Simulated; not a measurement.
# The Ewald energy of face-centred cubic gold and its pressure, from the ion-sphere model

A plane-wave calculation of gold prints, among the parts of its total energy, an Ewald term: the electrostatic energy of the pseudo-ions, taken as point charges in a uniform background that neutralises them. Anyone who reads such an output or tests such a code needs to know what size this term should have, and what pressure it contributes. A sphere in place of the atomic cell gives both by hand.

The volume comes from a relaxation in the local density approximation (LDA), whose starting structure was taken from the Crystallography Open Database. The charge of 19 e belongs to the data set of the run, which counts the 5s, 5p, 5d and 6s electrons as valence.

| quantity | symbol | value | unit | origin |
| --- | --- | --- | --- | --- |
| volume an atom | $V_a$ | 16.585 | Å³ | computed [1] |
| valence charge of the Au pseudo-ion | $Z$ | 19 | e | property of the data set used in the run |

[1] Computed: unnamed code, plane-wave PAW DFT, LDA; relaxation of a reference phase for chemical potentials.

Constants: $e^2/4\pi\varepsilon_0$ = 14.4 eV Å; 160.22 GPa per eV/Å³.

The runs behind the computed values (settings):

| task | program | k mesh | cutoff | occupations | volume an atom (Å³) |
| --- | --- | --- | --- | --- | --- |
| relaxation | unnamed code | 16×16×16 | 420 eV | fermi-dirac 0.05 eV | 16.585 |

## A student's solution

I replace the cell of one atom by a sphere of the same volume:

$$r_s=\left(\frac{3V_a}{4\pi}\right)^{1/3}=\left(\frac{3\times16.585\ \text{Å}^3}{4\pi}\right)^{1/3}=1.5820\ \text{Å}$$

The ion sits at the centre of a uniform sphere of opposite charge, so its attraction to the background is

$$E_1=-\frac32\,\frac{Z^2e^2}{4\pi\varepsilon_0r_s}=-\frac{1.5\times19^2\times14.4\ \text{eV Å}}{1.5820\ \text{Å}}=-4929.0\ \text{eV}$$

The background also repels itself. For a uniform sphere the factor is 3/5, and I halve it so that each pair of charge elements counts once:

$$E_2=\frac{0.3\times19^2\times14.4\ \text{eV Å}}{1.5820\ \text{Å}}=985.8\ \text{eV}$$

The energy an atom is therefore

$$E=-4929.0\ \text{eV}+985.8\ \text{eV}=-3943.2\ \text{eV}$$

and the pressure follows from $P=E/3V_a$.

## Tutor's comments: the self-energy of a charged sphere

The radius and the attraction are right. The error is in $E_2$: the factor 3/5 already counts each pair once, and the student has halved it a second time.

The field energy shows this without any recalled formula. Outside a sphere of charge $Q$ and radius $R$ the field is that of a point charge, and its energy is $\frac12Q^2/(4\pi\varepsilon_0R)$. Inside, the field grows in proportion to the distance from the centre and adds $\frac1{10}Q^2/(4\pi\varepsilon_0R)$. The sum is

$$\left(\frac12+\frac1{10}\right)\frac{Q^2}{4\pi\varepsilon_0R}=\frac35\,\frac{Q^2}{4\pi\varepsilon_0R}$$

The student's factor of 0.3 is smaller than the outer part alone, which is impossible. The slip also shows in the total, whose factor comes out as −1.2 where the model has −0.9. The energy is then too deep by a third, and so would be the pressure.

## From the plane-wave terms to a neutral sphere

A plane-wave code drops the $\mathbf G=0$ terms of the ion-ion, ion-electron and electron-electron energies, each of which diverges by itself. For the ions this amounts to adding a uniform background of charge $-Ze$ an atom.

The lattice divides into identical neutral cells, each with an ion at its centre. The one approximation is to replace the cell by a sphere of equal volume. A neutral sphere with spherically symmetric charge has no field outside it, so the spheres don't interact, and the energy an atom is that of a single sphere.

The potential of the background at the centre is $-\frac32Ze/(4\pi\varepsilon_0r_s)$, which gives the attraction. With the self-energy,

$$E=\left(-\frac32+\frac35\right)\frac{Z^2e^2}{4\pi\varepsilon_0r_s}=-\frac9{10}\,\frac{Z^2e^2}{4\pi\varepsilon_0r_s}$$

Since $r_s\propto V_a^{1/3}$, the energy goes as $V_a^{-1/3}$, and

$$P=-\frac{dE}{dV_a}=\frac{E}{3V_a}$$

A negative energy gives a negative pressure: this term pulls the crystal together.

## The energy and pressure reworked

With $r_s$ and $E_1$ as the student found them, the self-energy becomes

$$E_2=\frac{0.6\times19^2\times14.4\ \text{eV Å}}{1.5820\ \text{Å}}=1971.6\ \text{eV}$$

and the energy an atom

$$E=-4929.0\ \text{eV}+1971.6\ \text{eV}=-2957.4\ \text{eV}$$

One eV/Å³ is 160.22 GPa, so the pressure is

$$P=\frac{-2957.4\ \text{eV}}{3\times16.585\ \text{Å}^3}\times160.22\ \frac{\text{GPa}}{\text{eV/Å}^3}=-9523\ \text{GPa}$$

## Sphere against lattice

The reference is the Ewald sum of the same run: the exact electrostatic energy of the point-charge lattice, not a measurement.

| quantity | this estimate | held against | unit | estimate less reference |
| --- | --- | --- | --- | --- |
| electrostatic energy an atom, against the Ewald sum of the run | −2957.4 | −2943.7 (a) | eV | −14 (−0.5 %) |

(a) Full calculation, as in [1].

The estimate is too low by about 14 eV, or half a per cent. Rounding of the inputs accounts for a few tenths of an eV at most. The LDA isn't to blame either, because the estimate and the sum use the same volume and charge. What remains is the shape of the cell.

The sign is the expected one. The ion-sphere energy is a lower bound, the Lieb–Narnhofer bound, for equal point charges in a uniform background, and a real lattice must lie above it. The size is small because the face-centred cubic cell is nearly spherical. Its cubic symmetry also removes the dipole and quadrupole moments, so neighbouring cells hardly interact. Stretching the lattice uniformly leaves its shape unchanged, so the exact energy also goes as $V_a^{-1/3}$, and the pressure carries the same relative error.

The model is less good for layered or strongly elongated cells. Even here it can't rank crystal structures: it gives every structure of the same volume the same energy, and its error of 14 eV is far larger than the differences between structures, which for metals are commonly a fraction of an eV. That is why codes evaluate the lattice sum exactly.

## What the agreement says about gold

It says that gold's atoms sit in compact, nearly round cells, and almost nothing about its bonding. Any element with this lattice would show the same relative miss, because the model and the exact sum both scale as $Z^2/r_s$.

Nor is the pressure one that gold feels. With only the 5d and 6s electrons as valence, $Z$ would be 11 and the term about a third as large at the same volume, though the metal would be the same. Most of the 19 electrons stay close to their own ion and screen it within the cell. The Hartree and ion-electron terms therefore cancel most of this pull, and the kinetic and exchange-correlation energies together balance the rest at the equilibrium volume. Only the sum of the electrostatic terms is free of the convention for $\mathbf G=0$.

Measured cost: 12 s on 1 thread of Arm Neoverse V2, shared host (cell relaxation, LDA, Au, 1 atom, k-mesh 16×16×16, cutoff 420 eV).
